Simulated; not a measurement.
# Bands by layer and vacuum level of the (111) face of fcc Ni (6-atom slab), part 2 of 3

How far below the vacuum do the levels of the (111) face of fcc Ni (6-atom slab) lie, and where along the normal do they sit?

What experiments report for this system:
- Work function, clean Ni(111): 5.27 eV (UPS secondary electron cut-off; sputtered and annealed single crystal). “Hybridization vs decoupling: influence of an h-BN interlayer on the physical properties of a lander-type molecule on Ni(111)”, 2020, pmc:7418096.
- Work function, clean Ni(111): 5.35 eV (Literature experimental value quoted in the paper's theory part, without source or temperature). Quoted in “Observation of hydrogen-induced Dzyaloshinskii-Moriya interaction and reversible switching of magnetic chirality”, 2021, arxiv:2103.01166.
- Work function, clean Ni, quoted experimental value compared with the calculated Ni(111) slab: 5.35 eV (nickel surface, literature value; literature value quoted in the theory methods; the passage does not state the surface orientation of the measured Ni). Quoted in “Low Resistance Metal Contacts to MoS2 Devices with Nickel-Etched-Graphene Electrodes”, 2014, arxiv:1410.1328.

DFT, PBEsol, plane-wave PAW, scalar-relativistic; PAW set soft_1.

So far, work function, upper face (eV): step 3 (relaxation) 5.15.

## 4. Bands by layer

The main run: bands along the zone's path, each state's share in the top and middle regions, the DOS and the planar potential.

The input, input.yaml:

```yaml
crystal:
  lattice:
    - [2.491752373, 0.0, 0.0]
    - [1.2458761865, 2.157920855, 0.0]
    - [0.0, 0.0, 23.1725364654]
  atoms:
    - { symbol: Ni, position: [0.0, 0.0, 0.7129884864], spin: 1.0 }
    - { symbol: Ni, position: [0.3333333333, 0.3333333333, 0.6289462635], spin: 1.0 }
    - { symbol: Ni, position: [0.6666666667, 0.6666666667, 0.543899107], spin: 1.0 }
    - { symbol: Ni, position: [0.0, 0.0, 0.456100893], spin: 1.0 }
    - { symbol: Ni, position: [0.3333333333, 0.3333333333, 0.3710537365], spin: 1.0 }
    - { symbol: Ni, position: [0.6666666667, 0.6666666667, 0.2870115136], spin: 1.0 }
magnetization:
  spin_polarized: true
kpoints:
  mp_grid: { grid: [18, 18, 1] }
scf:
  occupations: { method: fermi_dirac, width: 0.05 }
  n_extra_bands: 8
hamiltonian:
  xc: pbesol
  pseudopotentials: { kind: paw, paw: { folder: soft_1 }, xc_functional: pbe }
output:
  forces: true
  write_potential: true
  volumetric_format: []
  dos:
    projected: true
    de: 0.05
    e_range: [-30, 12]
    method: { smearing: { sigma: 0.15, scheme: gaussian } }
  eigenstates:
    kpoints:
      - [-0.33333333, 0.33333333, 0.0]
      - [-0.36666667, 0.31666667, 0.0]
      - [-0.4, 0.3, 0.0]
      - [-0.43333333, 0.28333333, 0.0]
      - [-0.46666667, 0.26666667, 0.0]
      - [0.5, 0.25, 0.0]
      # [... 40 more points ...]
      - [-0.36666667, 0.26666667, 0.0]
      - [-0.35, 0.3, 0.0]
    e_range: [-8.0, 4.0]
    unfold:
      supercell_matrix: [[1, 0, 0], [0, 1, 0], [0, 0, 1]]
      layers:
        axis: 3
        edges: [0.114393, 0.413577, 0.413677, 0.586322, 0.586422, 0.885607]
```

Command:

```bash
$ dft run input.yaml --threads 8 --pin off --max-ram 22528MiB --backend cpu --events-out ev --progress --plain --runs-dir out
```

Numbers of over 12 decimals in the logs are rounded to 6 here.

The program printed:

```text
[...]
Crystal: 6 atoms, lattice volume = 124.599 Å³
Basis set: ecut = 420 eV, 2351 PW (Γ), exchange–correlation on 36×36×320 points (8 copies of the dense FFT grid, shifted against one another)
Bands: 62, of which v1, the nominal top of the filled ones, is band 54 counted from 1 (53 counted from 0)
Symmetry: 12 space group operations
[...]
k-points: 37 of 324
[...]
Starting moments: Σ|m| = 6 μB on 6 of 6 sites
[...]
SCF iter   1: F=—  HF=-34823.791618 eV  |F-HF|=—  |Δ(HF+E_count)|=         —  Δρ=3.29e-2 (↑2.56e-2 ↓3.29e-2)  dr2=5.55e0  dr2_m=1.18e-1  M=5.185 μB ∫|m|=5.476 μB  β_m=0.30  ethr=3.10e-3  ⟨swp⟩=7.5  Hψ=20119  notcnv=0
[...]
SCF iter  20: F=-34828.297490 eV  HF=-34828.297490 eV  |F-HF|=3.28e-8  |Δ(HF+E_count)|=  9.24e-10  Δρ=2.63e-6 (↑3.45e-7 ↓2.63e-6)  dr2=3.39e-8  dr2_m=1.53e-9  M=3.973 μB ∫|m|=4.507 μB  ethr=3.62e-12  ⟨swp⟩=7.5  Hψ=32178  notcnv=0
SCF 1 converged in 20 iterations: F = -34828.297490 eV  dr2 = 3.39e-8
[...]
at 1 of the mixer's solves, the last at iteration 4, it left a direction of its history that read negative out of its fit and stepped the other way along it
[...]
SCF converged after 20 iterations
an eigenvalue changed by more than its tolerance at an iteration that met the thresholds in force, so the SCF went on 2 times, its first undamped step at iteration 17: the last check found none over its tolerance
Magnetization: 3.9726 μB (55.9863 up, 52.0137 down)
Absolute magnetization: 4.5134 μB (∫|ρ↑−ρ↓|, with the PAW one-centre terms)
[...]
Per-site moments (μB) at R_I (Å): [(0.723914, 0.998749), (0.712069, 0.998749), (0.667839, 1.006491), (0.667839, 1.006491), (0.712069, 0.998749), (0.723914, 0.998749)]
Free energy (F): -34828.297490 eV
[...]
Internal energy: -34828.210661 eV  (E = F + TS)
E sigma→0 (E₀):  -34828.254075 eV
Entropy (-TS):   -0.086828 eV (-14.471 meV/atom)
Fermi energy:    6.909094 eV
[...]
--- Forces (eV/Å), atoms counted from 1 ---
  atom   1  Ni     0.00000000     0.00000000     0.00370073
  atom   2  Ni     0.00000000    -0.00000000     0.00960454
  atom   3  Ni    -0.00000000     0.00000000    -0.30938292
  atom   4  Ni     0.00000000    -0.00000000     0.30938292
  atom   5  Ni     0.00000000     0.00000000    -0.00960454
  atom   6  Ni     0.00000000    -0.00000000    -0.00370073
  max |Σ_I F_I| component: 4.63e-18 eV/Å
--- Band table (eV; the first three rows and the last of 74) ---
  k-point 0 ↑: bands = [... 50 lower, 5.5867, 5.6674, 5.6674, 5.9235, 5.9235, 6.1822, 6.1822, 6.2890, ... 4 higher]
  k-point 1 ↑: bands = [... 50 lower, 5.5985, 5.6943, 5.7303, 5.8817, 5.9283, 5.9582, 6.1843, 6.2044, ... 4 higher]
  k-point 2 ↑: bands = [... 50 lower, 5.5781, 5.5874, 5.6485, 5.7386, 5.9397, 5.9760, 6.1903, 6.3019, ... 4 higher]
  k-point 36 ↓: bands = [... 50 lower, 6.9134, 6.9948, 6.9948, 7.0106, 11.8211, 11.8211, 11.8221, 12.1199, ... 4 higher]
```

The job ended after 17 s (8 threads of Arm Neoverse V2, shared host; peak memory 0.94 GiB).

Numbers from this step:

```yaml
free_energy: -34828.2975 eV
energy_at_zero_smearing: -34828.2541 eV
smearing_term_ts: 0.08683 eV
fermi_energy: 6.909 eV
magnetization: 3.973 μB
absolute_magnetization: 4.513 μB
site_moments: 0.7239, 0.7121, 0.6678, 0.6678, 0.7121, 0.7239 μB
zero_of_energy: Fermi level
share_of_occupied_states_in_no_projected_shell: 0.0224 of the occupied states in the window
dos_at_the_fermi_level: 10.62 states/eV/cell
work_function_upper_face: 5.167 eV
work_function_lower_face: 5.167 eV
```

A(k,E), total, spin up over k along the path and E. Zero: Fermi level.

Values in eV⁻¹, 12 rows by 16 columns, each cell a mean:
```
 0.1  1.5  0.8  0.8  0.9  0.6  0.1  0.2  1.1  0.5  0.8  0.4  1.8  1.8  0.5  0.0
 0.1  0.9  1.1  0.6  0.6  1.3  0.3  1.0  0.8  0.9  0.5  1.2  1.3  1.2  0.1  0.1
 0.2  0.3  2.5  1.3  1.2  1.1  1.9  1.5  1.2  0.8  1.1  1.7  1.6  0.5  0.2  0.2
 6.7  5.9  6.2  7.1  5.5  5.2  7.0  6.2  5.1  5.7  8.7 11.7 11.4 10.0  8.1  6.9
 6.1  6.8  7.5  9.0 10.4  9.4  8.6  8.7  9.8 10.5  8.5  5.0  4.9  5.3  5.7  6.1
 6.8  6.6  7.0  7.5 10.4 15.7 17.4 16.9 13.3 10.1  7.9  7.6  6.9  6.9  5.9  6.6
 7.2  7.4  7.3  7.1  6.3  3.3  1.3  2.3  5.1  5.6  4.4  2.5  1.9  3.3  6.4  7.3
 8.5  7.4  4.9  3.6  1.7  0.2  0.2  0.2  0.7  3.0  4.4  5.0  5.5  5.9  7.7  8.5
 0.2  0.8  2.6  1.4  1.7  2.2  2.0  2.1  2.2  1.4  2.2  4.2  4.5  3.8  1.0  0.2
 0.1  0.1  0.8  1.4  0.8  1.2  1.3  1.2  1.1  1.1  1.7  0.6  0.2  0.1  0.1  0.1
 0.0  0.0  0.1  1.1  1.0  0.7  0.3  0.4  1.2  1.3  0.7  0.1  0.1  0.0  0.0  0.0
 0.0  0.0  0.0  0.3  1.3  0.7  1.1  0.9  0.8  1.1  0.0  0.0  0.0  0.0  0.0  0.0
```
Columns: k along the path (Å⁻¹) from 0 to 3.98; rows upwards: E (eV) from -7.7 to 2.24.

A(k,E), total, spin dn over k along the path and E. Zero: Fermi level.

Values in eV⁻¹, 12 rows by 16 columns, each cell a mean:
```
 0.1  1.8  1.1  0.9  0.8  0.9  0.1  0.3  1.4  0.8  0.6  0.8  1.9  1.4  0.2  0.1
 0.2  0.4  2.4  1.1  1.2  1.5  0.5  1.5  1.0  0.8  1.2  1.7  1.5  1.0  0.2  0.2
 6.4  5.6  5.9  6.4  4.0  4.6  6.4  4.7  4.1  4.4  7.6 11.3 11.6  9.1  7.0  6.9
 6.1  6.8  6.9  8.5  9.7  9.3  9.4  9.7  8.9 10.0  8.4  5.4  3.8  5.4  5.4  6.0
 4.8  5.2  4.8  6.5 11.2 14.3 16.4 15.3 12.7 10.7  8.7  7.1  6.9  6.1  6.5  5.0
 5.4  6.8  8.4  8.2  7.5  5.8  3.6  4.5  6.6  5.6  4.3  3.2  3.0  3.9  5.1  5.4
11.4  6.9  5.7  4.3  1.0  0.2  0.2  0.2  0.4  2.6  4.3  4.2  3.1  4.6  6.8 11.2
 0.6  3.7  2.3  1.5  2.0  0.9  0.2  0.4  1.7  2.0  2.4  3.6  6.1  5.6  4.3  0.8
 0.1  0.2  1.8  0.9  1.1  1.6  2.2  2.1  1.2  1.1  1.5  2.8  1.6  0.6  0.1  0.1
 0.0  0.1  0.6  1.4  0.9  1.2  1.0  1.1  0.7  1.0  1.6  0.2  0.1  0.1  0.1  0.0
 0.0  0.0  0.1  1.2  1.0  0.7  0.2  0.3  1.1  1.4  0.7  0.0  0.0  0.0  0.0  0.0
 0.0  0.0  0.0  0.3  1.3  0.7  1.1  0.9  0.7  1.0  0.0  0.0  0.0  0.0  0.0  0.0
```
Columns: k along the path (Å⁻¹) from 0 to 3.98; rows upwards: E (eV) from -7.7 to 2.24.

A(k,E), top over k along the path and E. Zero: Fermi level.

Values in eV⁻¹, 12 rows by 16 columns, each cell a mean:
```
0.0 1.0 0.7 0.6 0.7 0.6 0.0 0.2 1.0 0.5 0.5 0.4 1.2 1.0 0.2 0.0
0.1 0.4 1.2 0.6 0.6 1.1 0.3 1.0 0.7 0.6 0.6 1.0 0.9 0.7 0.1 0.1
2.3 2.0 2.8 2.7 1.8 2.0 3.3 2.3 1.8 1.8 3.1 4.5 4.6 3.3 2.4 2.4
4.2 4.2 4.4 5.2 5.3 5.1 5.6 5.5 4.9 5.4 5.7 5.9 5.1 5.3 4.6 4.2
4.0 4.4 4.2 5.1 7.4 8.2 8.4 8.2 7.8 7.2 5.9 4.0 3.8 3.9 4.3 4.1
4.4 4.6 5.4 5.5 5.9 6.9 6.6 6.8 6.4 5.3 4.0 3.5 3.2 3.5 3.6 4.3
5.9 4.6 4.2 3.6 2.1 1.0 0.4 0.7 1.6 2.5 2.8 2.2 1.7 2.6 4.3 5.8
2.8 3.4 2.3 1.6 1.3 0.4 0.1 0.2 0.8 1.7 2.2 2.9 3.8 3.7 3.8 2.9
0.1 0.3 1.4 0.8 0.9 1.4 1.5 1.5 1.2 0.8 1.2 2.1 1.8 1.3 0.3 0.1
0.0 0.0 0.4 1.0 0.5 0.7 0.8 0.8 0.6 0.7 1.1 0.2 0.1 0.1 0.0 0.0
0.0 0.0 0.0 0.7 0.7 0.4 0.2 0.2 0.7 1.0 0.4 0.0 0.0 0.0 0.0 0.0
0.0 0.0 0.0 0.1 0.9 0.5 0.7 0.6 0.6 0.6 0.0 0.0 0.0 0.0 0.0 0.0
```
Columns: k along the path (Å⁻¹) from 0 to 3.98; rows upwards: E (eV) from -7.7 to 2.24.

A(k,E), middle over k along the path and E. Zero: Fermi level.

Ten even steps from '_' (0.0 eV⁻¹) to '@' (9.1 eV⁻¹), each cell a mean:
```
____..______________________________________..::......______
______..____________________________________..__....________
______....__________________________________....____________
________....______________________________....__..__________
::::::--==--::..........::......::......::++++**++==--::::::
..........------::::--::----::--::::--++++==--::::::::::::::
****++++++****++==++****##**++++++++**++**########****++****
::--==----==**####**++++**++++++********++------------====::
==--========++**%%%%@@@@@@@@@@%%%%%%%%**++==========------==
--------====--==**%%@@%%##%%@@%%##++====================----
::--++++++++++******##%%@@%%##****++++============----==--::
**++++++++++======--::..__..::--======--::......::::==++++**
%%%%**========--..______________..::--------::::::--==++%%%%
++++++==--::::....______________....::::::::::::::--++++++++
____..--::....__....__________..........::--==++++==--::____
______......__..____............__..__....----::::::________
________..__..____..____________..__..__::..________________
__________..__..____..______....__..__....__________________
__________..____..____......____..____..____________________
____________..____..__________..____..______________________
______________..____..........____....______________________
________________..________________..________________________
```
Columns: k along the path (Å⁻¹) from 0 to 3.98; rows upwards: E (eV) from -7.7 to 2.24.

Peaks of A(k,E) at the labelled points: for each region the eleven nearest the zero at most, each over 6 % of that point's highest, and the highest may be left out; weight and spread sum the levels within three half widths or 0.3 eV, so near peaks share levels. Peaks of the spectral function, the first 40 of 99 rows:

```tsv
point	weight on	E (eV)	A (1/eV)	weight near the peak	rms spread of levels (eV)
K	total	-3.42	20.05	16	0.188
K	total	-3.24	43.44	12	0.109
K	total	-2.82	31.18	6	0.056
K	total	-2.18	31.09	8	0.066
K	total	-1.58	23.91	7	0.076
K	total	-1.44	22.28	9	0.135
K	total	-1.24	15.23	5	0.097
K	total	-0.82	33.35	11	0.106
K	total	-0.58	16	9	0.094
K	total	-0.04	17.8	6	0.067
K	total	0.08	21.73	6	0.067
K	top	-2.82	10.69	1.961	0.051
K	top	-2.28	8.591	2.962	0.068
K	top	-2.16	10.94	2.962	0.068
K	top	-1.6	10.94	2.505	0.067
K	top	-1.44	5.286	3.426	0.15
K	top	-1.24	6.56	1.458	0.091
K	top	-0.9	7.497	2.575	0.068
K	top	-0.82	9.155	3.52	0.121
K	top	-0.58	6.951	2.719	0.1
K	top	-0.04	6.484	2.039	0.067
K	top	0.08	6.715	2.039	0.067
K	middle	-3.52	8.049	6.388	0.231
K	middle	-3.24	15.65	4.962	0.135
K	middle	-3.14	9.823	3.983	0.066
K	middle	-2.82	9.802	2.077	0.063
K	middle	-2.68	4.747	2.077	0.063
K	middle	-2.2	10.28	2.076	0.053
K	middle	-1.44	11.71	2.148	0.06
K	middle	-1.26	2.192	2.084	0.054
K	middle	-0.82	15.04	3.96	0.064
K	middle	-0.04	4.835	1.922	0.066
K	middle	0.08	8.299	1.922	0.066
Γ	total	-2.18	29.18	12	0.144
Γ	total	-2.02	18.98	13	0.178
Γ	total	-1.76	36.7	15	0.156
Γ	total	-1.66	32.08	18	0.174
Γ	total	-1.38	39.57	14	0.131
Γ	total	-0.98	16.15	10	0.22
Γ	total	-0.68	40.08	10	0.069
```

The DOS has structure finer than the step of the table below, so its rows give means over 0.5 eV, whole bins alone (the curve runs from -10.9 to 4.42 eV). Peaks (eV: height): total -1.57: 17.7, -0.68: 19.6, 0.12: 11.8; Ni 3d -1.57: 16.8, -0.68: 19.1, 0.12: 11.1; Ni 4s -7.17: 0.842, -6.47: 0.918, -4.47: 1.44, 1.62: 0.933; Ni 4p* -2.17: 0.468, 1.62: 0.612, 3.12: 1.04.

* holds the states left over by the projection beside any projected weight of its own. DOS against E, zero at the Fermi level; means over each step; values in states/eV/cell:

```tsv
E (eV)	total	Ni 3d	Ni 4s	Ni 4p*
-10.0	0	0	0	0
-9.5	0.00180	0	0.00179	8.3e-6
-9.0	0.134	1.5e-4	0.133	8.6e-4
-8.5	0.300	0.00154	0.295	0.00361
-8.0	0.440	0.00565	0.427	0.00758
-7.5	0.461	0.0125	0.438	0.00998
-7.0	0.727	0.0354	0.672	0.0189
-6.5	0.844	0.0732	0.746	0.0247
-6.0	0.998	0.154	0.812	0.0321
-5.5	1.41	0.348	1.01	0.0467
-5.0	2.56	1.26	1.24	0.0686
-4.5	5.00	3.56	1.34	0.110
-4.0	7.75	6.61	0.952	0.184
-3.5	9.06	8.29	0.475	0.287
-3.0	10.00	9.36	0.273	0.363
-2.5	13.6	12.8	0.395	0.433
-2.0	15.0	14.1	0.499	0.443
-1.5	16.6	15.8	0.451	0.377
-1.0	16.2	15.6	0.360	0.253
-0.5	14.2	13.7	0.371	0.182
0.0	10.2	9.58	0.478	0.165
0.5	4.15	3.33	0.584	0.236
1.0	2.16	1.10	0.728	0.335
1.5	1.93	0.750	0.705	0.477
2.0	1.84	0.579	0.703	0.555
2.5	1.67	0.414	0.620	0.632
3.0	1.84	0.363	0.565	0.914
3.5	1.55	0.272	0.498	0.784
4.0	1.29	0.179	0.312	0.803
```

This run's widths, added to any smearing of the DOS itself: Gaussian 0.6 eV, Lorentzian 0.05 eV plus 0.05 an eV of depth. The intensity by binding energy, zero at the Fermi level; values in % of the maximum within 13 eV:

```tsv
binding energy (eV)	21.2 eV	100 eV	1486.7 eV	8047.8 eV
-1.0	1.17	1.16	1.19	1.35
-0.5	4.12	4.10	4.18	4.32
0.0	33.2	33.1	33.5	33.4
0.5	83.3	83.1	83.6	68.5
1.0	99.4	99.4	99.3	76.8
1.5	96.9	96.8	96.7	80.8
2.0	90.1	89.3	90.0	79.9
2.5	78.2	76.5	78.3	69.0
3.0	61.1	59.0	61.4	57.2
3.5	51.1	48.9	52.4	65.7
4.0	39.7	37.5	42.8	87.5
4.5	24.7	22.6	29.0	99.9
5.0	12.1	10.5	16.3	90.1
5.5	5.75	4.51	9.31	74.6
6.0	3.37	2.38	6.37	62.0
6.5	2.27	1.46	4.85	52.8
7.0	1.67	0.987	3.91	45.3
7.5	1.23	0.692	3.02	36.2
8.0	0.941	0.512	2.41	29.5
8.5	0.683	0.382	1.73	20.9
9.0	0.443	0.280	1.01	11.3
9.5	0.278	0.211	0.500	4.55
10.0	0.205	0.172	0.308	2.16
10.5	0.168	0.146	0.233	1.39
```

Maxima picked by a test of local sharpness, so broad peaks and shoulders can be missing; peaks within 0.45 eV of a curve's cut are left out. Valence peaks, by row:

```tsv
photon energy (eV)	binding energy (eV)	height (% of the maximum within 13 eV)	main shell	its share (%)
21.2	0.9	100	Ni 3d	98.52
100	0.9	100	Ni 3d	99.84
1487	0.9	100	Ni 3d	97.78
8048	4.5	100	Ni 4s	88.48
8048	1.7	81.66	Ni 3d	54.74
```

The planar mean, electrostatic potential oscillates, so the rows of the table below give means over windows of 1.96 Å about each position, cut where the curve ends. Its maxima inside the range that stand out by 2 % of the span (Å: eV): 6.7: -8.30, 7.7: -1.13, 8.5: -8.47, 9.6: -0.808, 10.6: -8.39, 11.6: -0.133, 12.6: -8.39, 13.6: -0.808, 14.6: -8.47, 15.5: -1.13, 16.5: -8.30. Its minima: 6.4: -8.84, 7.0: -8.84, 8.3: -9.07, 9.0: -8.96, 10.3: -8.97, 10.9: -8.97, 12.3: -8.97, 12.9: -8.97, 14.2: -8.96, 14.9: -9.07, 16.2: -8.84, 16.8: -8.84.

From the Fermi level. The planar mean, electrostatic potential by z; means over each step:

```tsv
z (Å)	planar mean, electrostatic potential (eV)
0.98	5.17
2.94	5.16
4.90	3.85
6.86	-6.27
8.82	-6.45
10.78	-6.21
12.74	-6.36
14.70	-6.48
16.66	-5.83
18.62	4.67
20.58	5.16
22.54	5.17
```

Shapes are the site's partial DOS without matrix elements, which overweights lines from ligand s bands. Intensity, Ni L-alpha against emission energy less the core level's binding energy, zero at the Fermi level; read off at these points:

```tsv
emission energy less the core level's binding energy (eV)	intensity, Ni L-alpha (% of the unpolarised maximum)
-10.50	0.579
-10.00	0.665
-9.50	0.773
-9.00	0.914
-8.50	1.10
-8.00	1.37
-7.50	1.77
-7.00	2.39
-6.50	3.40
-6.00	5.22
-5.50	8.92
-5.00	16.4
-4.50	28.6
-4.00	42.8
-3.50	55.7
-3.00	68.2
-2.50	82.4
-2.00	93.6
-1.50	99.4
-1.27	100.0
-1.00	98.0
-0.50	79.2
0.00	43.6
0.50	17.0
1.00	7.28
```

Shapes are the site's partial DOS without matrix elements, which overweights lines from ligand s bands. Emission peaks, by row:

```tsv
line	energy (eV)	height (%)
Ni L-alpha	-1.3	100
```

Recipe: projected DOS times atomic cross section and asymmetry factor (linear light, 0° from the polarisation), occupied states only, Fermi edge at 300 K, a Lorentzian width of 0.05 eV growing by 0.05 eV per eV of binding energy, and a resolution of 0.6 eV. Each atom is damped by exp[−depth/(λ cos θ)], θ = 0° from the normal, λ from the universal curve. Curves are cut 10 eV under the photon energy, above any shell that the free atom's threshold puts out of reach, or at the lower edge of the window: 10.9 eV at 21.2 eV, 10.9 eV at 100 eV, 10.9 eV at 1486.7 eV and 10.9 eV at 8047.8 eV. A star in tables and legends marks shells that hold the states left over by the projection (2.2 % of the filled ones), a stand-in for orbitals that the files don't project on. Matrix elements of the solid and inelastic losses aren't modelled, nor non-dipole terms, which matter above 3 keV.

Share of each shell in the spectrum's area (%), by photon energy:

```tsv
shell	21.2 eV	100 eV	1486.7 eV	8047.8 eV
Ni 4s	2.2	0.6	7.9	71.3
Ni 4p*	1.6	0.0	0.4	0.9
Ni 3d	96.2	99.4	91.6	27.9
```

Cross sections used, in Mb an electron:

```tsv
shell	21.2 eV	100 eV	1486.7 eV	8047.8 eV
Ni 4s	0.034	0.026	3.6e-4	9.4e-6
Ni 4p*	0.100	0.0057	9.0e-5	6.9e-7
Ni 3d	0.56	0.81	6.8e-4	8.4e-7
```

Regions along c: top from 13.6 to 20.5 Å, middle from 9.6 to 13.6 Å.

The largest force component on a free atom is 0.010 eV/Å, so the atoms are at rest for these settings too. At the Fermi level the DOS is 10.62 states/eV a cell, and on the broadened curves Ni 3d holds 95 % of the total there.

(Part 2 of 3 ends here.)

[Logs are printed without paths, hosts, clocks, repeated set-up lines and the standing remarks that a program may print on its own settings, such as how far it seeks lower states.]

[Hosts, paths, dates, database ids (printed as entryN), source tags and the programs' standing remarks are cut or masked in the printed files.]

[Maps of the electrostatic potential energy from the program leave out the sawtooth potential of an applied field or a dipole correction, so their vacuum need not be flat; work functions include it.]
